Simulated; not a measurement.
# CaS (Oldhamite): G0W0 under other settings

Aim: change settings of a G0W0 run on CaS (Oldhamite) and see what moves.

Method: G0W0 on PBE, plane waves, PAW; PAW set soft_1.

The database entry behind the starting cell differs from later determinations by our own check (0.1 to 0.3 % short, probably kX units), so it need not match the best structure at ambient conditions.

### 1. Starting point

Symmetry: Fm-3m, No. 225, cubic system. Conventional cell: a = 5.686 Å, b = 5.686 Å, c = 5.686 Å, α = 90.00°, β = 90.00°, γ = 90.00°. Nearest to Ca lie 6 S at 2.84 Å. Nearest to S lie 6 Ca at 2.84 Å. Farther neighbours and most contacts between anions are not listed.

The cell and positions come from the Crystallography Open Database and are kept as given unless a step says otherwise.

### 2. The base run: 4×4×4 mesh, 137 empty bands, screening to 120 eV, PAW set soft_1 files

G0W0 replaces the xc potential by the self-energy, built once from these orbitals. Only a window of levels is corrected, while the sums run over the empty bands that the input names. This step takes PAW set soft_1 files.

input.yaml reads:

```yaml
crystal:
  lattice:
    - [0.0, 2.843, 2.843]
    - [2.843, 0.0, 2.843]
    - [2.843, 2.843, 0.0]
  atoms:
    - { symbol: Ca, position: [0.0, 0.0, 0.0] }
    - { symbol: S, position: [0.5, 0.5, 0.5] }
kpoints:
  mp_grid: { grid: [4, 4, 4] }
hamiltonian:
  xc: pbe
  pseudopotentials: { kind: paw, paw: { folder: soft_1 } }
scf:
  occupations: { method: fixed }
gw:
  n_empty_bands: 137
  ecut_chi: 120
  qp_bands: [v2, c2]
  qp_kpoints: band_edges
  screening: { model: contour_deformation }
```

The run is started by

```bash
> dft run input.yaml --threads 24 --pin off --max-ram 82944MiB --backend cuda --events-out ev --progress --plain --runs-dir out --devices 1 --max-vram 78GiB
```

Numbers of over 12 decimals in the logs are rounded to 6 here.

Output:

```text
GPUs: using 1 of 1 available (devices: 1).
Engine: dft, aarch64-unknown-linux-gnu
Pseudopotentials: kind: paw
Pseudopotential: Ca, paw, valence charge 10, recommended cutoff 420 eV (normal), soft_1/Ca.paw
Pseudopotential: S, paw, valence charge 6, recommended cutoff 420 eV (normal), soft_1/S.paw
Functional definition: PBE
  parameter kappa = 0.804
  parameter beta = 0.066725
  exchange = pbe_x(kappa = kappa, mu = beta*pi^2/3)
  correlation = pbe_c(beta = beta)
device memory: the entry about to start is reckoned to put 1.8 GiB on a device that reports 182.5 GiB free (of which the cap on the GPU budget leaves the run 78.0 GiB)
GPU FFT provider: cuFFT
GPU libraries: cuBLAS 13.8.1, cuFFT 12.4.0, cuSOLVER 12.3.2
GPU matrix products: emulated (plane waves: as basis.precision tells), large ones in fixed point in workspaces of 1.00 GiB
Crystal: 2 atoms, lattice volume = 45.958 Å³
Basis set: ecut = 420 eV, 893 PW (Γ)
Bands: 12, of which v1, the nominal top of the filled ones, is band 8 counted from 1 (7 counted from 0)
Symmetry: 48 space group operations
Space group: Fm-3m (ITA 225), of the structure as read, at distance tolerance 3.6e-5 Å
k-points: 8 of 64
Non-local potential: Ca, projectors of the file, l = 0: 3, l = 1: 2, l = 2: 2
Non-local potential: S, projectors of the file, l = 0: 2, l = 1: 2, l = 2: 1
PAW form: soft (Blöchl's): semilocal exchange-correlation on the pseudo side does not see the compensation charge
PAW one-centre angular grid: Ca, 110 points (default); XC on 64 Gauss nodes
PAW one-centre angular grid: S, 110 points (default); XC on 64 Gauss nodes
Initial density: superposition of atomic densities (chi_scale 0.1, normalization cell, long waves kept (reshape's long-wave potential 0.00 eV rms))
Initial wavefunctions: pseudopotential atomic-orbital guess
GPU buffer pool allocated for 19683 grid points (all kernels)
GPU transforms: local potential and band sums: pruned to the plane-wave sphere, on 25×27×27
Functional: x = pbe(κ = 0.804, μ = 0.219515), c = pbe(β = 0.066725)
SCF iter   1: F=—  HF=-2723.519035 eV  |F-HF|=—  |Δ(HF+E_count)|=         —  Δρ=3.59e-2  dr2=7.89e-1  ethr=3.10e-3  ⟨swp⟩=4.9  Hψ=558  notcnv=0  defer=7
preconditioner: auto → none  [insulator: Δε(μ)=1.700 eV  Ē_g=8.363 eV  n_scr=14 (ndim 8)  ℏωp=15.5 eV  f_vac=0.000  ε∞_Penn≈4.4]
SCF iter   2: F=—  HF=-2723.249997 eV  |F-HF|=—  |Δ(HF+E_count)|=   2.69e-1  Δρ=1.31e-2  dr2=1.03e-1  ethr=3.10e-3  ⟨swp⟩=3.2  Hψ=281  notcnv=0  defer=4
SCF iter   3: F=—  HF=-2723.246154 eV  |F-HF|=—  |Δ(HF+E_count)|=   3.84e-3  Δρ=6.35e-3  dr2=1.39e-2  ethr=6.44e-4  ⟨swp⟩=2.1  Hψ=145  notcnv=0  defer=12
SCF iter   4: F=—  HF=-2723.250636 eV  |F-HF|=—  |Δ(HF+E_count)|=   4.48e-3  Δρ=1.75e-3  dr2=1.11e-3  ethr=8.69e-5  ⟨swp⟩=2.9  Hψ=147  notcnv=0  defer=13
[...]
E_nonlocal   = 124.204269
  E_hartree    = 267.760310
  E_xc         = -218.577228
  E_vxc        = -243.789639  (∫ρ·V_xc dr)
  E_paw        = -1473.787919  (= ΣΔE_a)
  E_vpaw       = -81.740860  (= ΣTr[D̂ρ^β])
  E_aug_tail   = -0.000005  (compensation charges beyond the density's cutoff)
  E_ewald      = -955.134092
  E_smearing   = -0.000000  (= −TS)
  E_closure    = 0.000000  (closes the sum)
  Σ components = -2723.251399   (vs F -2723.251399, Δ=0.00e0)
--- Band table (eV; the first three rows and the last of 8) ---
  k-point 0: bands = [... 4 lower, -5.2918, 6.0432, 6.0432, 6.0432, 10.1954, 10.1954, 10.1954, 10.2227]
  k-point 1: bands = [... 4 lower, -4.9079, 4.2121, 5.3701, 5.3701, 10.3235, 11.0053, 11.0053, 12.2174]
  k-point 2: bands = [... 4 lower, -4.4748, 2.9358, 4.8790, 4.8790, 11.2611, 12.1096, 12.2390, 12.2390]
  k-point 7: bands = [... 4 lower, -4.5461, 4.2523, 4.2523, 4.4857, 10.8633, 10.8633, 12.0386, 12.4708]
--- G₀W₀: contour deformation, 6 samples at zero and on the imaginary axis and 2 off it, 64 q-points, 137 empty bands' worth ---
  eigenvalues of the whole cell's RPA ε∞ on this k-mesh (on a slab, of 1 + 4πα/V) = 5.0440, 5.0440, 5.0440; static W/v taken at q = 0 is 0.198257
  bands read: the sum over 145 bands ends inside a degenerate multiplet in 3 slots, whose members it reads at an even weight; the widest, k=1: bands 145 to 146 (counted from 1) at 1/2 each
  gw.qp_kpoints: band_edges: 6 of 8 stored k-points solved, in 1 pass; an edge of the gap read off the rows below is read off those points alone
    valence top: of the k-points left out ik 4 came nearest to being solved in a further pass, in band 8 (counted from 1, as in the quasiparticle table): it holds the edge there only if its correction is more favourable than any solved in that band by at least 0.965 eV; those differ by 0.122 eV
    conduction bottom: of the k-points left out ik 4 came nearest to being solved in a further pass, in band 9 (counted from 1, as in the quasiparticle table): it holds the edge there only if its correction is more favourable than any solved in that band by at least 0.973 eV; those differ by 0.968 eV
    ik  band        ε_KS         Σx   Σc(E_QP)       V_xc       Z   E_QP_lin       E_QP  E_QP is
     0     7      6.0432   -18.1668     2.0711   -15.1797  0.7636     5.1150     5.1272  root
     0     8      6.0432   -18.1668     2.0711   -15.1797  0.7636     5.1150     5.1272  root
     0     9     10.1954    -6.6021    -4.8401   -12.7120  0.7847    11.4936    11.4653  root
     0    10     10.1954    -6.6021    -4.8401   -12.7120  0.7847    11.4936    11.4653  root
     1     7      5.3701   -17.5594     2.1440   -14.5306  0.7593     4.4728     4.4854  root
     1     8      5.3701   -17.5594     2.1440   -14.5306  0.7593     4.4728     4.4854  root
     1     9     10.3235    -6.1979    -4.5386   -11.6585  0.7896    11.2592    11.2455  root
     1    10     11.0053    -7.0302    -5.1993   -13.6556  0.7740    12.4731    12.4314  root
[...]
7     7      4.2523   -17.0554     2.5948   -13.4002  0.7507     3.1687     3.1919  root
     7     8      4.4857   -17.1940     2.4699   -13.7307  0.7502     3.4730     3.4923  root
     7     9     10.8633    -7.1280    -4.9117   -13.2337  0.7751    12.0854    12.0573  root
     7    10     10.8633    -7.1280    -4.9117   -13.2337  0.7751    12.0854    12.0573  root
[key lines of the parts left out:]
SCF converged after 7 iterations
Free energy (F): -2723.251399 eV
Fermi energy:    6.043228 eV
```

The job ended after 2 s (1 × NVIDIA GB200 (shared by 2 runs) with 24 threads of Arm Neoverse V2, shared host; peak memory 1.2 GiB; 4.4 s of CPU time).

This step gave:

- bands summed: 145
- RPA ε∞ on this mesh (eigenvalues): 5.044, 5.044, 5.044
- plane waves in the screening matrix: 137
- q-points in the mesh: 64
- G0W0 gap on the mesh: 4.052 eV
- k of the valence top: 0, 0, 0
- k of the conduction bottom: 0, -0.5, -0.5
- starting gap on the mesh: 2.342 eV
- Z at the valence top: 0.7636
- Z at the conduction bottom: 0.8015
- least direct G0W0 gap on the computed points: 4.953 eV

The gap on the mesh goes from 2.34 eV to 4.05 eV, a correction of +1.71 eV. Between the two edge states, bare exchange in place of the xc potential would open the gap by 7.83 eV, and correlation takes back 6.12 eV.

### 3. Variant: all filled levels at the zone centre

input.yaml, as its differences from that of step 2:

```diff
@@ -16,6 +16,6 @@
 gw:
-  n_empty_bands: 137
-  ecut_chi: 120
-  qp_bands: [v2, c2]
-  qp_kpoints: band_edges
+  n_empty_bands: 104
+  ecut_chi: 100
+  qp_bands: [lowest, c2]
+  qp_kpoints: [[0, 0, 0]]
   screening: { model: contour_deformation }
```

Output:

```text
GPUs: using 1 of 1 available (devices: 1).
[...]
GPU FFT provider: cuFFT
GPU libraries: cuBLAS 13.8.1, cuFFT 12.4.0, cuSOLVER 12.3.2
[...]
Crystal: 2 atoms, lattice volume = 45.958 Å³
Basis set: ecut = 420 eV, 893 PW (Γ)
Bands: 12, of which v1, the nominal top of the filled ones, is band 8 counted from 1 (7 counted from 0)
Symmetry: 48 space group operations
[...]
k-points: 8 of 64
[...]
GPU buffer pool allocated for 19683 grid points (all kernels)
[...]
SCF iter   1: F=—  HF=-2723.519035 eV  |F-HF|=—  |Δ(HF+E_count)|=         —  Δρ=3.59e-2  dr2=7.89e-1  ethr=3.10e-3  ⟨swp⟩=4.9  Hψ=558  notcnv=0  defer=7
[...]
SCF iter   7: F=-2723.251399 eV  HF=-2723.251400 eV  |F-HF|=5.08e-8  |Δ(HF+E_count)|=   6.22e-7  Δρ=8.65e-6  dr2=5.55e-8  ethr=6.25e-10  ⟨swp⟩=4.2  Hψ=558  notcnv=0
SCF 1 converged in 7 iterations: F = -2723.251399 eV  dr2 = 5.55e-8
[...]
NSCF: frozen V_eff on 8 k-points
[...]
G₀W₀ screening: q 1/8
[... further progress lines ...]
[...]
SCF converged after 7 iterations
Free energy (F): -2723.251399 eV
[...]
Internal energy: -2723.251399 eV  (E = F + TS)
E sigma→0 (E₀):  -2723.251399 eV
Fermi energy:    6.043228 eV
[...]
--- Band table (eV; the first three rows and the last of 8) ---
  k-point 0: bands = [... 4 lower, -5.2918, 6.0432, 6.0432, 6.0432, 10.1954, 10.1954, 10.1954, 10.2227]
  k-point 1: bands = [... 4 lower, -4.9079, 4.2121, 5.3701, 5.3701, 10.3235, 11.0053, 11.0053, 12.2174]
  k-point 2: bands = [... 4 lower, -4.4748, 2.9358, 4.8790, 4.8790, 11.2611, 12.1096, 12.2390, 12.2390]
  k-point 7: bands = [... 4 lower, -4.5461, 4.2523, 4.2523, 4.4857, 10.8633, 10.8633, 12.0386, 12.4708]
[...]
0     1    -33.1699   -39.8261    12.4979   -26.0944  0.6042   -34.4516   -34.4037  root
     0     2    -14.1465   -31.7290     6.1849   -23.7949  0.7222   -15.9790   -15.8956  root
     0     3    -14.1465   -31.7290     6.1849   -23.7949  0.7222   -15.9790   -15.8956  root
     0     4    -14.1465   -31.7290     6.1849   -23.7949  0.7222   -15.9790   -15.8956  root
     0     5     -5.2918   -23.5274     7.3021   -15.5766  0.6204    -5.9469    -5.9405  root
     0     6      6.0432   -18.1668     2.1607   -15.1797  0.7645     5.2071     5.2169  root
     0     7      6.0432   -18.1668     2.1607   -15.1797  0.7645     5.2071     5.2169  root
     0     8      6.0432   -18.1668     2.1607   -15.1797  0.7645     5.2071     5.2169  root
     0     9     10.1954    -6.6021    -4.7929   -12.7120  0.7852    11.5432    11.5125  root
     0    10     10.1954    -6.6021    -4.7929   -12.7120  0.7852    11.5432    11.5125  root
```

Wall time 1.9 s (1 × NVIDIA GB200 (shared by 2 runs) with 24 threads); peak memory 1.1 GiB.

Absolute levels on the run's own zero. QP, by row:

| k index | band | KS (eV) | Sigma_x (eV) | Sigma_c (eV) | Vxc (eV) | Z | QP linearised (eV) | QP (eV) | source | doubts |
| --- | --- | --- | --- | --- | --- | --- | --- | --- | --- | --- |
| 0 | 1 | -33.17 | -39.83 | 12.5 | -26.09 | 0.6042 | -34.45 | -34.4 | root |  |
| 0 | 2 | -14.15 | -31.73 | 6.185 | -23.79 | 0.7222 | -15.98 | -15.9 | root |  |
| 0 | 3 | -14.15 | -31.73 | 6.185 | -23.79 | 0.7222 | -15.98 | -15.9 | root |  |
| 0 | 4 | -14.15 | -31.73 | 6.185 | -23.79 | 0.7222 | -15.98 | -15.9 | root |  |
| 0 | 5 | -5.292 | -23.53 | 7.302 | -15.58 | 0.6204 | -5.947 | -5.941 | root |  |
| 0 | 6 | 6.043 | -18.17 | 2.161 | -15.18 | 0.7645 | 5.207 | 5.217 | root |  |
| 0 | 7 | 6.043 | -18.17 | 2.161 | -15.18 | 0.7645 | 5.207 | 5.217 | root |  |
| 0 | 8 | 6.043 | -18.17 | 2.161 | -15.18 | 0.7645 | 5.207 | 5.217 | root |  |
| 0 | 9 | 10.2 | -6.602 | -4.793 | -12.71 | 0.7852 | 11.54 | 11.51 | root |  |
| 0 | 10 | 10.2 | -6.602 | -4.793 | -12.71 | 0.7852 | 11.54 | 11.51 | root |  |

Against the base:

| setting | base | variant |
| --- | --- | --- |
| empty bands | 137 | 104 |
| screening cutoff (eV) | 120 | 100 |
| levels asked | v2 to c2 | lowest to c2 |
| points asked | band edges | [[0, 0, 0]] |

### 4. Variant: low screening cutoff

input.yaml, as its differences from that of step 3:

```diff
@@ -16,6 +16,6 @@
 gw:
-  n_empty_bands: 104
-  ecut_chi: 100
-  qp_bands: [lowest, c2]
-  qp_kpoints: [[0, 0, 0]]
+  n_empty_bands: 137
+  ecut_chi: 25
+  qp_bands: [v2, c2]
+  qp_kpoints: band_edges
   screening: { model: contour_deformation }
```

Output:

```text
GPUs: using 1 of 1 available (devices: 1).
[...]
GPU FFT provider: cuFFT
GPU libraries: cuBLAS 13.8.1, cuFFT 12.4.0, cuSOLVER 12.3.2
[...]
Crystal: 2 atoms, lattice volume = 45.958 Å³
Basis set: ecut = 420 eV, 893 PW (Γ)
Bands: 12, of which v1, the nominal top of the filled ones, is band 8 counted from 1 (7 counted from 0)
Symmetry: 48 space group operations
[...]
k-points: 8 of 64
[...]
GPU buffer pool allocated for 19683 grid points (all kernels)
[...]
SCF iter   1: F=—  HF=-2723.519035 eV  |F-HF|=—  |Δ(HF+E_count)|=         —  Δρ=3.59e-2  dr2=7.89e-1  ethr=3.10e-3  ⟨swp⟩=4.9  Hψ=558  notcnv=0  defer=7
[...]
SCF iter   7: F=-2723.251399 eV  HF=-2723.251400 eV  |F-HF|=5.08e-8  |Δ(HF+E_count)|=   6.22e-7  Δρ=8.65e-6  dr2=5.55e-8  ethr=6.25e-10  ⟨swp⟩=4.2  Hψ=558  notcnv=0
SCF 1 converged in 7 iterations: F = -2723.251399 eV  dr2 = 5.55e-8
[...]
G₀W₀ screening: q 1/8
[... further progress lines ...]
[...]
SCF converged after 7 iterations
Free energy (F): -2723.251399 eV
[...]
Internal energy: -2723.251399 eV  (E = F + TS)
E sigma→0 (E₀):  -2723.251399 eV
Fermi energy:    6.043228 eV
[...]
--- Band table (eV; the first three rows and the last of 8) ---
  k-point 0: bands = [... 4 lower, -5.2918, 6.0432, 6.0432, 6.0432, 10.1954, 10.1954, 10.1954, 10.2227]
  k-point 1: bands = [... 4 lower, -4.9079, 4.2121, 5.3701, 5.3701, 10.3235, 11.0053, 11.0053, 12.2174]
  k-point 2: bands = [... 4 lower, -4.4748, 2.9358, 4.8790, 4.8790, 11.2611, 12.1096, 12.2390, 12.2390]
  k-point 7: bands = [... 4 lower, -4.5461, 4.2523, 4.2523, 4.4857, 10.8633, 10.8633, 12.0386, 12.4708]
[...]
`?` marks the rows in doubt; gw_qp.tsv's column doubts and the gw_qp event give each row's grounds
[...]
0     7      6.0432   -18.1668     2.6230   -15.1797  0.7835     5.6773     5.6791  root
     0     8      6.0432   -18.1668     2.6230   -15.1797  0.7835     5.6773     5.6791  root
     0     9     10.1954    -6.6021    -4.6279   -12.7120  0.7923    11.7166    11.6775  root
     0    10     10.1954    -6.6021    -4.6279   -12.7120  0.7923    11.7166    11.6775  root
     1     7      5.3701   -17.5594     2.6429   -14.5306  0.7772     4.9820     4.9842  root
     1     8      5.3701   -17.5594     2.6429   -14.5306  0.7772     4.9820     4.9842  root
     1     9     10.3235    -6.1979    -4.3830   -11.6585  0.7969    11.4200    11.4011  root
     1    10     11.0053    -7.0302    -4.9505   -13.6556  0.7827    12.7389    12.6801  root
[...]
2    10     12.1096    -8.1105    -5.4814   -15.5007  0.7608    14.1218    14.0185  root ?
[...]
4    10     12.3396    -8.0709    -5.4463   -15.4303  0.7630    14.3560    14.2527  root ?
[...]
6    10     11.6339    -8.7847    -4.9172   -15.8683  0.7851    13.9024    13.8003  root ?
     7     7      4.2523   -17.0554     2.9722   -13.4002  0.7656     3.5605     3.5693  root
     7     8      4.4857   -17.1940     2.9095   -13.7307  0.7660     3.9264     3.9319  root
     7     9     10.8633    -7.1280    -4.6573   -13.2337  0.7847    12.3535    12.3117  root
     7    10     10.8633    -7.1280    -4.6573   -13.2337  0.7847    12.3535    12.3117  root
```

Elapsed: 2.4 s, on 1 × NVIDIA GB200 (shared by 2 runs) with 24 threads; peak memory 1.1 GiB.

Against the base:

| setting | base | variant |
| --- | --- | --- |
| screening cutoff (eV) | 120 | 25 |

| quantity | variant | base |
| --- | --- | --- |
| starting gap on the mesh | 2.342 | 2.342 |
| G0W0 gap on the mesh | 3.612 | 4.052 |
| least direct G0W0 gap on the computed points | 4.587 | 4.953 |
| Z at the valence top | 0.784 | 0.764 |
| Z at the conduction bottom | 0.807 | 0.802 |

### 5. Outcome

| Quantity | Value |
| --- | --- |
| base | 4.05 eV, 2 s |
| all filled levels at the zone centre | direct gap at the listed points 6.30 eV, 1.9 s |
| low screening cutoff | 3.61 eV, 2.4 s |

**Reading.** All filled levels at the zone centre: only the listed points were computed; the least direct gap there is 6.30 eV, with empty bands, screening cutoff, levels asked and points asked changed against the base. Low screening cutoff: the gap moves by −0.44 eV; such settings are too crude to quote. All runs here use a coarse mesh and modest cutoffs; they test settings and are not final values. The 4×4×4 mesh is coarse for this cell (its supercell is 16 Å along the shortest edge). The RPA ε∞ on it, from the PBE start, is 5.04; such meshes misread the long-range screening, most where the gap is narrow.

[Paths, hosts, dates, memory and timing lines, banners, echoed tables and standing remarks are left out of the program output.]

[Logs are printed without paths, hosts, clocks, repeated set-up lines and the standing remarks that a program may print on its own settings, such as how far it seeks lower states.]

[Runs of the session that timed out or met a known fault of the program may be left out.]

[Cells called generated may have been cut or substituted from an entry of the Crystallography Open Database or the Materials Project.]

[Hosts, paths, dates, database ids (printed as entryN), source tags and the programs' standing remarks are cut or masked in the printed files.]
